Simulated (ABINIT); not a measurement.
# Quasiparticle gap of CsAuBr3 (I4/mmm) in ABINIT, part 2 of 3

Aim: the G0W0 gap of CsAuBr3 (I4/mmm) on LDA, step by step.

ABINIT 10.8.3; LDA and many-body steps on it, plane waves. Known limits of the many-body steps: not at the basis limit; d shell near the gap, gap tends to lie low; no spin-orbit coupling; coarse k mesh.

So far. Step 2 (Ground state): The gap is direct, at (-0.250, 0.250, 0.250).

## (3) Bands along the symmetry lines

Level of this step: DFT, LDA, plane waves, norm-conserving pseudopotentials (ABINIT).

The cheap functional maps the bands first; the places of the edges decide which points the dearer methods must see.

run.abi

```
acell 3*1.0 Angstrom
rprim 
  -3.879600000000 3.879600000000 5.653950000000
  3.879600000000 -3.879600000000 5.653950000000
  3.879600000000 3.879600000000 -5.653950000000
ntypat 3
znucl 55 79 35
natom 10
typat 1 1 2 2 3 3 3 3 3 3
xred 
  0.750000000000 0.250000000000 0.500000000000
  0.250000000000 0.750000000000 0.500000000000
  0.000000000000 0.000000000000 0.000000000000
  0.500000000000 0.500000000000 0.000000000000
  0.222000000000 0.222000000000 0.444000000000
  0.222000000000 0.778000000000 0.000000000000
  0.778000000000 0.778000000000 0.556000000000
  0.778000000000 0.222000000000 0.000000000000
  0.712200000000 0.712200000000 0.000000000000
  0.287800000000 0.287800000000 0.000000000000
pp_dirpath "pseudos"
pseudos "Cs.upf, Au.upf, Br.upf"
ecut 28
iscf -2
irdden 1
kptopt 0
nkpt 31
kpt 
  0.00000000 0.00000000 0.00000000
  0.00000000 0.00000000 0.16666667
  0.00000000 0.00000000 0.33333333
  0.00000000 0.00000000 0.50000000
  0.08333333 0.08333333 0.41666667
  0.16666667 0.16666667 0.33333333
  0.25000000 0.25000000 0.25000000
  0.16666667 0.33333333 0.16666667
  0.08333333 0.41666667 0.08333333
  0.00000000 0.50000000 0.00000000
  0.00000000 0.33333333 0.00000000
  0.00000000 0.16666667 0.00000000
  0.00000000 0.00000000 0.00000000
  0.16666667 0.16666667 -0.16666667
  0.33333333 0.33333333 -0.33333333
  0.50000000 0.50000000 -0.50000000
  0.45590303 0.54409697 -0.45590303
  0.41180605 0.58819395 -0.41180605
  0.36770908 0.63229092 -0.36770908
  -0.36770908 0.36770908 0.36770908
  -0.24513939 0.24513939 0.24513939
  -0.12256969 0.12256969 0.12256969
  0.00000000 0.00000000 0.00000000
  0.00000000 0.00000000 0.50000000
  -0.07847272 0.07847272 0.50000000
  -0.15694545 0.15694545 0.50000000
  -0.23541817 0.23541817 0.50000000
  0.50000000 0.50000000 -0.23541817
  0.50000000 0.50000000 -0.32361211
  0.50000000 0.50000000 -0.41180606
  0.50000000 0.50000000 -0.50000000
istwfk *1
nband 56
nbdbuf 2
tolwfr 1e-08
nstep 40
prtwf 0
prtvol 0
indata_prefix "in"
outdata_prefix "out"
tmpdata_prefix "tmp"
```

On the command line:

```console
$ OMP_NUM_THREADS=1 mpirun -n 4 abinit run.abi > log
```

Numbers of over 12 decimals in the logs are rounded to 6 here.

The program printed:

```text
.Version 10.8.3 of ABINIT. v10.8.2 released Aug 2026.

 Symmetries : space group I4/m m m (#139); Bravais tI (body-center tetrag.)
[... echo of the input left out ...]
== DATASET  1 ==================================================================
-   mpi_nproc: 4, omp_nthreads: 1 (-1 if OMP is not activated)

--- !DatasetInfo
iteration_state: {dtset: 1, }
dimensions: {natom: 10, nkpt: 31, mband: 56, nsppol: 1, nspinor: 1, nspden: 1, mpw: 16300, }
cutoff_energies: {ecut:  28.0, pawecutdg:  -1.0, }
electrons: {nelect:   9.80000000E+01, charge:   0.00000000E+00, occopt:   1.00000000E+00, tsmear:   1.00000000E-02, }

 Real(R)+Recip(G) space primitive vectors, cartesian coordinates (Bohr,Bohr^-1):
 R(1)= -7.3313815  7.3313815 10.6844170  G(1)=  0.0000000  0.0682000  0.0467971
 R(2)=  7.3313815 -7.3313815 10.6844170  G(2)=  0.0682000  0.0000000  0.0467971
 R(3)=  7.3313815  7.3313815-10.6844170  G(3)=  0.0682000  0.0682000  0.0000000
 Unit cell volume ucvol=  2.2971135E+03 bohr^3
 Angles (23,13,12)=  1.20998783E+02  1.20998783E+02  8.82785913E+01 degrees

 getcut: wavevector=  0.0000  0.0000  0.0000  ngfft=  72  72  72
         ecut(hartree)=     28.000   => boxcut(ratio)=   2.03066

--- Pseudopotential description ------------------------------------------------
- Cs Generated using ONCVPSP code by D. R. Hamann
- 55.00000   9.00000  201201                  znucl, zion, pspdat
12 -1012 3 -1 2328                            pspcod,pspxc,lmax,lloc,mmax
     nproj     2     2     2     2
  pspatm : epsatm=   21.68725381
         --- l  ekb(1:nproj) -->
             0    6.247599    0.778427
             1    6.343167    0.797067
             2    3.778962    0.917083
[...]
pspatm: atomic psp has been read  and splines computed

- Au Generated using ONCVPSP code by D. R. Hamann
- 79.00000  19.00000  180309                  znucl, zion, pspdat
12 -1012 3 -1 1324                            pspcod,pspxc,lmax,lloc,mmax
     nproj     2     2     2     1
  pspatm : epsatm=   32.25374102
         --- l  ekb(1:nproj) -->
[...]
3    1.195209
 pspatm: atomic psp has been read  and splines computed

- Br Generated using ONCVPSP code by D. R. Hamann
- 35.00000   7.00000  180309                  znucl, zion, pspdat
12 -1012 2 -1 1084                            pspcod,pspxc,lmax,lloc,mmax
     nproj     2     2     2     0
  pspatm : epsatm=   10.24179696
         --- l  ekb(1:nproj) -->
[...]
pspatm: atomic psp has been read  and splines computed

--------------------------------------------------------------------------------

================================================================================
 prteigrs : about to open file out_EIG
 Non-SCF case, kpt    1 (  0.00000  0.00000  0.00000), residuals and eigenvalues=
  4.38E-09  6.57E-09  2.34E-09  9.16E-09  4.10E-09  7.14E-09  5.67E-09  6.64E-09
[...]
5.2385E-02  1.3660E-01  2.3083E-01  2.6820E-01  2.8449E-01  2.8979E-01
  2.9207E-01  2.9207E-01

--- !ResultsGS
iteration_state: {dtset: 1, }
comment   : Summary of ground state results
lattice_vectors:
- [ -7.3313815,   7.3313815,  10.6844170, ]
- [  7.3313815,  -7.3313815,  10.6844170, ]
- [  7.3313815,   7.3313815, -10.6844170, ]
lattice_lengths: [  14.88809,   14.88809,   14.88809, ]
lattice_angles: [120.999, 120.999,  88.279, ] # degrees, (23, 13, 12)
lattice_volume:   2.2971135E+03
convergence: {deltae:  0.000E+00, res2:  0.000E+00, residm:  9.998E-09, diffor:  0.000E+00, }
etotal    :  -4.36993064E+02
entropy   :   0.00000000E+00
fermie    :   7.11958228E-02
cartesian_stress_tensor: null
pressure_GPa: null
xred      :
- [  7.5000E-01,   2.5000E-01,   5.0000E-01, Cs]
- [  2.5000E-01,   7.5000E-01,   5.0000E-01, Cs]
- [  0.0000E+00,   0.0000E+00,   0.0000E+00, Au]
- [  5.0000E-01,   5.0000E-01,  -3.5787E-18, Au]
- [  2.2200E-01,   2.2200E-01,   4.4400E-01, Br]
- [  2.2200E-01,   7.7800E-01,   1.6069E-18, Br]
- [  7.7800E-01,   7.7800E-01,   5.5600E-01, Br]
- [  7.7800E-01,   2.2200E-01,  -1.3827E-17, Br]
- [  7.1220E-01,   7.1220E-01,  -5.0974E-18, Br]
- [  2.8780E-01,   2.8780E-01,  -2.0599E-18, Br]
cartesian_forces: null
force_length_stats: {min: null, max: null, mean: null, }

 Integrated electronic density in atomic spheres:
 ------------------------------------------------
 Atom  Sphere_radius  Integrated_density
[...]
================================================================================

 ----iterations are completed or convergence reached----

 Mean square residual over all n,k,spin=   69.299E-10; max=  99.976E-10
 reduced coordinates (array xred) for   10 atoms
[...]
0.712200000000      0.712200000000     -0.000000000000
       0.287800000000      0.287800000000     -0.000000000000

 cartesian coordinates (angstrom) at end:
    1      0.000000     3.879600     2.826975
    2      3.879600     0.000000     2.826975
    3      0.000000     0.000000     0.000000
[...]
9      0.000000    -0.000000     8.053486
   10     -0.000000     0.000000     3.254414
 length scales=  1.889726125908  1.889726125908  1.889726125908 bohr
              =  1.000000000000  1.000000000000  1.000000000000 angstroms
 prteigrs : about to open file out_EIG
 Eigenvalues (hartree) for nkpt=  31  k points:
 kpt#   1, nband= 56, wtk=  1.00000, kpt=  0.0000  0.0000  0.0000 (reduced coord)
[...]
kpt#   2, nband= 56, wtk=  1.00000, kpt=  0.0000  0.0000  0.1667 (reduced coord)
[...]
kpt#   3, nband= 56, wtk=  1.00000, kpt=  0.0000  0.0000  0.3333 (reduced coord)
[...]
kpt#  30, nband= 56, wtk=  1.00000, kpt=  0.5000  0.5000 -0.4118 (reduced coord)
[...]
kpt#  31, nband= 56, wtk=  1.00000, kpt=  0.5000  0.5000 -0.5000 (reduced coord)
[...]
0.01995    0.02075    0.02639    0.02639    0.03498    0.03498    0.05186    0.05186
   0.05238    0.13660    0.23083    0.26820    0.28449    0.28979    0.29207    0.29207

== END DATASET(S) ==============================================================
================================================================================

 -outvars: echo values of variables after computation  --------
            nband          56
             nkpt          31
          spgroup         139
 [... the other variables as echoed above ...]

 Calculation completed.
```

Elapsed: 6.7 min, on 4 MPI ranks of Arm Neoverse V1, shared host; peak memory 0.86 GiB; 27 min of CPU time.

This step gave:

- gap: 0.8841 eV
- k of the valence top: -0.2451, 0.2451, 0.2451
- k of the conduction bottom: -0.2451, 0.2451, 0.2451
- least direct gap: 0.8841 eV

The gap is 0.884 eV, −0.010 eV from the run before at this level.

The electronic bands at the labelled points (eV, zero at the top of the highest filled band):

| point | band 46 | band 47 | band 48 | band 49 | band 50 | band 51 | band 52 | band 53 |
| --- | --- | --- | --- | --- | --- | --- | --- | --- |
| Γ | -0.71 | -0.51 | -0.38 | -0.38 | 1.77 | 2.89 | 4.25 | 4.81 |
| X | -0.90 | -0.72 | -0.64 | -0.41 | 1.88 | 4.41 | 5.56 | 5.71 |
| P | -0.93 | -0.72 | -0.62 | -0.62 | 1.70 | 4.19 | 5.11 | 6.09 |
| N | -0.74 | -0.72 | -0.52 | -0.06 | 0.89 | 3.60 | 3.83 | 5.39 |
| Γ | -0.71 | -0.51 | -0.38 | -0.38 | 1.77 | 2.89 | 4.25 | 4.81 |
| M | -1.00 | -0.54 | -0.54 | -0.52 | 1.77 | 4.33 | 5.35 | 5.79 |
| S | -0.65 | -0.58 | -0.54 | -0.52 | 1.31 | 4.44 | 4.54 | 5.67 |
| jump to S0 | -0.65 | -0.58 | -0.54 | -0.52 | 1.31 | 4.44 | 4.54 | 5.67 |
| Γ | -0.71 | -0.51 | -0.38 | -0.38 | 1.77 | 2.89 | 4.25 | 4.81 |
| jump to X | -0.90 | -0.72 | -0.64 | -0.41 | 1.88 | 4.41 | 5.56 | 5.71 |
| R | -0.69 | -0.59 | -0.51 | -0.40 | 1.28 | 4.60 | 4.70 | 5.97 |
| jump to G | -0.69 | -0.59 | -0.51 | -0.40 | 1.28 | 4.60 | 4.70 | 5.97 |
| M | -1.00 | -0.54 | -0.54 | -0.52 | 1.77 | 4.33 | 5.35 | 5.79 |

## (4) Empty states on the mesh, 2×2×2 mesh, 255 bands

The sums over transitions need many empty states on a uniform mesh; this step solves for them.

run.abi

```
acell 3*1.0 Angstrom
rprim 
  -3.879600000000 3.879600000000 5.653950000000
  3.879600000000 -3.879600000000 5.653950000000
  3.879600000000 3.879600000000 -5.653950000000
ntypat 3
znucl 55 79 35
natom 10
typat 1 1 2 2 3 3 3 3 3 3
xred 
  0.750000000000 0.250000000000 0.500000000000
  0.250000000000 0.750000000000 0.500000000000
  0.000000000000 0.000000000000 0.000000000000
  0.500000000000 0.500000000000 0.000000000000
  0.222000000000 0.222000000000 0.444000000000
  0.222000000000 0.778000000000 0.000000000000
  0.778000000000 0.778000000000 0.556000000000
  0.778000000000 0.222000000000 0.000000000000
  0.712200000000 0.712200000000 0.000000000000
  0.287800000000 0.287800000000 0.000000000000
pp_dirpath "pseudos"
pseudos "Cs.upf, Au.upf, Br.upf"
ecut 28
ngkpt 2 2 2
nshiftk 1
shiftk 0 0 0
kptopt 1
chksymbreak 0
iscf -2
irdden 1
istwfk *1
nband 255
nbdbuf 22
tolwfr 1e-09
nstep 60
prtvol 0
indata_prefix "in"
outdata_prefix "out"
tmpdata_prefix "tmp"
```

The program printed:

```text
.Version 10.8.3 of ABINIT. v10.8.2 released Aug 2026.

 Symmetries : space group I4/m m m (#139); Bravais tI (body-center tetrag.)
[... echo of the input left out ...]
== DATASET  1 ==================================================================
-   mpi_nproc: 4, omp_nthreads: 1 (-1 if OMP is not activated)

--- !DatasetInfo
iteration_state: {dtset: 1, }
dimensions: {natom: 10, nkpt: 4, mband: 255, nsppol: 1, nspinor: 1, nspden: 1, mpw: 16300, }
cutoff_energies: {ecut:  28.0, pawecutdg:  -1.0, }
electrons: {nelect:   9.80000000E+01, charge:   0.00000000E+00, occopt:   1.00000000E+00, tsmear:   1.00000000E-02, }

 Real(R)+Recip(G) space primitive vectors, cartesian coordinates (Bohr,Bohr^-1):
 R(1)= -7.3313815  7.3313815 10.6844170  G(1)=  0.0000000  0.0682000  0.0467971
 R(2)=  7.3313815 -7.3313815 10.6844170  G(2)=  0.0682000  0.0000000  0.0467971
 R(3)=  7.3313815  7.3313815-10.6844170  G(3)=  0.0682000  0.0682000  0.0000000
 Unit cell volume ucvol=  2.2971135E+03 bohr^3
 Angles (23,13,12)=  1.20998783E+02  1.20998783E+02  8.82785913E+01 degrees

 getcut: wavevector=  0.0000  0.0000  0.0000  ngfft=  72  72  72
         ecut(hartree)=     28.000   => boxcut(ratio)=   2.03066

--- Pseudopotential description ------------------------------------------------
- Cs Generated using ONCVPSP code by D. R. Hamann
- 55.00000   9.00000  201201                  znucl, zion, pspdat
12 -1012 3 -1 2328                            pspcod,pspxc,lmax,lloc,mmax
     nproj     2     2     2     2
  pspatm : epsatm=   21.68725381
         --- l  ekb(1:nproj) -->
             0    6.247599    0.778427
             1    6.343167    0.797067
             2    3.778962    0.917083
[...]
pspatm: atomic psp has been read  and splines computed

- Au Generated using ONCVPSP code by D. R. Hamann
- 79.00000  19.00000  180309                  znucl, zion, pspdat
12 -1012 3 -1 1324                            pspcod,pspxc,lmax,lloc,mmax
     nproj     2     2     2     1
  pspatm : epsatm=   32.25374102
         --- l  ekb(1:nproj) -->
[...]
3    1.195209
 pspatm: atomic psp has been read  and splines computed

- Br Generated using ONCVPSP code by D. R. Hamann
- 35.00000   7.00000  180309                  znucl, zion, pspdat
12 -1012 2 -1 1084                            pspcod,pspxc,lmax,lloc,mmax
     nproj     2     2     2     0
  pspatm : epsatm=   10.24179696
         --- l  ekb(1:nproj) -->
[...]
pspatm: atomic psp has been read  and splines computed

--------------------------------------------------------------------------------

================================================================================
 prteigrs : about to open file out_EIG
 Non-SCF case, kpt    1 (  0.00000  0.00000  0.00000), residuals and eigenvalues=
  6.76E-10  9.23E-10  1.75E-10  7.63E-10  8.57E-10  2.02E-10  2.25E-10  2.86E-10
[...]
-1.9632E+00 -1.9632E+00 -6.6982E-01 -6.6951E-01 -4.6476E-01 -4.4332E-01
 -4.4332E-01 -4.4302E-01 -4.4237E-01 -4.3565E-01 -1.8753E-01 -1.8753E-01
[...]
1.3486E+00  1.3616E+00  1.3802E+00  1.3837E+00  1.3883E+00  1.3885E+00
  1.3888E+00  1.3983E+00  1.3987E+00  1.4137E+00  1.4168E+00  1.4181E+00
[...]
prteigrs : prtvol=0 or 1, do not print more k-points.

--- !ResultsGS
iteration_state: {dtset: 1, }
comment   : Summary of ground state results
lattice_vectors:
- [ -7.3313815,   7.3313815,  10.6844170, ]
- [  7.3313815,  -7.3313815,  10.6844170, ]
- [  7.3313815,   7.3313815, -10.6844170, ]
lattice_lengths: [  14.88809,   14.88809,   14.88809, ]
lattice_angles: [120.999, 120.999,  88.279, ] # degrees, (23, 13, 12)
lattice_volume:   2.2971135E+03
convergence: {deltae:  0.000E+00, res2:  0.000E+00, residm:  9.972E-10, diffor:  0.000E+00, }
etotal    :  -4.36993064E+02
entropy   :   0.00000000E+00
fermie    :   7.11958228E-02
cartesian_stress_tensor: null
pressure_GPa: null
xred      :
- [  7.5000E-01,   2.5000E-01,   5.0000E-01, Cs]
- [  2.5000E-01,   7.5000E-01,   5.0000E-01, Cs]
- [  0.0000E+00,   0.0000E+00,   0.0000E+00, Au]
- [  5.0000E-01,   5.0000E-01,  -3.5787E-18, Au]
- [  2.2200E-01,   2.2200E-01,   4.4400E-01, Br]
- [  2.2200E-01,   7.7800E-01,   1.6069E-18, Br]
- [  7.7800E-01,   7.7800E-01,   5.5600E-01, Br]
- [  7.7800E-01,   2.2200E-01,  -1.3827E-17, Br]
- [  7.1220E-01,   7.1220E-01,  -5.0974E-18, Br]
- [  2.8780E-01,   2.8780E-01,  -2.0599E-18, Br]
cartesian_forces: null
force_length_stats: {min: null, max: null, mean: null, }

 Integrated electronic density in atomic spheres:
 ------------------------------------------------
 Atom  Sphere_radius  Integrated_density
[...]
================================================================================

 ----iterations are completed or convergence reached----

 Mean square residual over all n,k,spin=   51.247E-11; max=  99.717E-11
 reduced coordinates (array xred) for   10 atoms
[...]
0.712200000000      0.712200000000     -0.000000000000
       0.287800000000      0.287800000000     -0.000000000000

 cartesian coordinates (angstrom) at end:
    1      0.000000     3.879600     2.826975
    2      3.879600     0.000000     2.826975
    3      0.000000     0.000000     0.000000
[...]
9      0.000000    -0.000000     8.053486
   10     -0.000000     0.000000     3.254414
 length scales=  1.889726125908  1.889726125908  1.889726125908 bohr
              =  1.000000000000  1.000000000000  1.000000000000 angstroms
 prteigrs : about to open file out_EIG
 Eigenvalues (hartree) for nkpt=   4  k points:
 kpt#   1, nband=255, wtk=  0.12500, kpt=  0.0000  0.0000  0.0000 (reduced coord)
[...]
1.31175    1.31906    1.32783    1.32783    1.33143    1.33195    1.33831    1.34675
   1.34860    1.36162    1.38017    1.38366    1.38833    1.38847    1.38876    1.39833
   1.39874    1.41374    1.41684    1.41810    1.42203    1.42853    1.43142
 prteigrs : prtvol=0 or 1, do not print more k-points.

== END DATASET(S) ==============================================================
================================================================================

 -outvars: echo values of variables after computation  --------
            nband         255
             nkpt           4
          spgroup         139
 [... the other variables as echoed above ...]

 Calculation completed.
```

The job ended after 5.2 min (4 MPI ranks; peak memory 0.72 GiB).

This step gave:

| Item | Value |
| --- | --- |
| gap | 0.9502 eV |
| k of the valence top | 0.5, 0, 0 |
| k of the conduction bottom | 0.5, 0, 0 |
| least direct gap | 0.9502 eV |
| k points computed | 4 |
| lowest point of the top converged band, above the valence top | 33.70 eV |

On this mesh the gap is 0.950 eV. The earlier step found 0.894 eV, so this mesh misses an edge.

## (5) Screening, 2×2×2 mesh, 233 bands, screening to 89.8 eV

The RPA dielectric matrix is built and inverted for each q.

This step: RPA screening on LDA, plane waves, norm-conserving pseudopotentials.

run.abi: that of step 4 with these lines changed.

```diff
@@ -28,10 +28,11 @@
 chksymbreak 0
-iscf -2
-irdden 1
 istwfk *1
-nband 255
-nbdbuf 22
-tolwfr 1e-09
-nstep 60
-prtvol 0
+occopt 1
+irdwfk 1
+optdriver 3
+nband 233
+ecuteps 3.3
+inclvkb 2
+awtr 1
+symchi 1
 indata_prefix "in"
```

The program printed:

```text
.Version 10.8.3 of ABINIT. v10.8.2 released Aug 2026.

 Symmetries : space group I4/m m m (#139); Bravais tI (body-center tetrag.)
[... echo of the input left out ...]
== DATASET  1 ==================================================================
-   mpi_nproc: 4, omp_nthreads: 1 (-1 if OMP is not activated)

--- !DatasetInfo
iteration_state: {dtset: 1, }
dimensions: {natom: 10, nkpt: 4, mband: 233, nsppol: 1, nspinor: 1, nspden: 1, mpw: 16300, }
cutoff_energies: {ecut:  28.0, pawecutdg:  -1.0, }
electrons: {nelect:   9.80000000E+01, charge:   0.00000000E+00, occopt:   1.00000000E+00, tsmear:   1.00000000E-02, }

 SCREENING: Calculation of the susceptibility and dielectric matrices

 Based on a program developped by R.W. Godby, V. Olevano, G. Onida, and L. Reining.
 Incorporated in ABINIT by V. Olevano, G.-M. Rignanese, and M. Torrent.
.Using double precision arithmetic ; gwpc =  8

[... cell and pseudopotentials left out ...]
--------------------------------------------------------------------------------

 ==== K-mesh for the wavefunctions ====
 Number of points in the irreducible wedge :     4
[... list of points left out ...]
 Together with 16 symmetry operations and time-reversal symmetry
 yields     8 points in the full Brillouin Zone.

 ==== Q-mesh for the screening function ====
 Number of points in the irreducible wedge :     4
[... list of points left out ...]
 Together with 16 symmetry operations and time-reversal symmetry
 yields     8 points in the full Brillouin Zone.

 setmesh: FFT mesh size selected  =    72x   72x   72
          total number of points  =       373248

 vcoul_init : cutoff-mode = AUXILIARY_FUNCTION
 q-points for optical limit:   1
     1)      0.000010    0.000020    0.000030

- screening: taking advantage of time-reversal symmetry
- Maximum band index for partially occupied states nbvw = 49
- Remaining bands to be divided among processors   nbcw = 184
- Number of bands treated by each node ~46

 Number of electrons calculated from density =   98.0000; Expected =   98.0000
 average of density, n =  0.042662
 r_s =    1.7754
 omega_plasma =   19.9240 [eV]

 calculating chi0 at frequencies [eV] :
  1    0.000000E+00    0.000000E+00
  2    0.000000E+00    1.992404E+01

--------------------------------------------------------------------------------
  q-point number  1        q = ( 0.000000, 0.000000, 0.000000) [r.l.u.]
--------------------------------------------------------------------------------
[... chi0 elements left out ...]
 For q-point:  0.000010 0.000020 0.000030
  dielectric constant =  21.2591
  dielectric constant without local fields =  25.7505

  Average fulfillment of the sum rule on Im[epsilon] for q-point    1 :     61.22  [%]
[... wings left out ...]
  q-point number  2        q = ( 0.500000, 0.000000, 0.000000) [r.l.u.]
--------------------------------------------------------------------------------
[... chi0 elements left out ...]
  Average fulfillment of the sum rule on Im[epsilon] for q-point    2 :     67.25  [%]

 [... 2 further q-points ...]
```

Run time: 9.2 min. Hardware: 4 MPI ranks; peak memory 11 GiB.

Numbers from this step:

- ε∞ with local fields, on this mesh, along the program's q direction: 21.26
- the same without local fields: 25.75
- plasma frequency: 19.92 eV
- plane waves in the screening matrix: 641

Local fields lower ε∞ by 17 %. On a Γ-centred mesh this coarse the value itself is usually too large, while a short band sum pulls it down.

[end of part 2 of 3]

[Paths, hosts, dates, memory and timing lines, banners, echoed tables and standing remarks are left out of the program output.]

[Logs are printed without paths, hosts, clocks, repeated set-up lines and the standing remarks that a program may print on its own settings, such as how far it seeks lower states.]

[Runs of the session that timed out or met a known fault of the program may be left out.]

[Hosts, paths, dates, database ids (printed as entryN), source tags and the programs' standing remarks are cut or masked in the printed files.]

[G0W0 gaps are taken among the corrected bands and points alone; a level outside them can change the order at an edge.]

[Where the unnamed code stands beside ABINIT at settings called matched, ABINIT's density can come from a denser mesh and the files from another edition; pairs whose starting gaps differed by over 0.03 eV were left out, so agreement reads better than it is.]
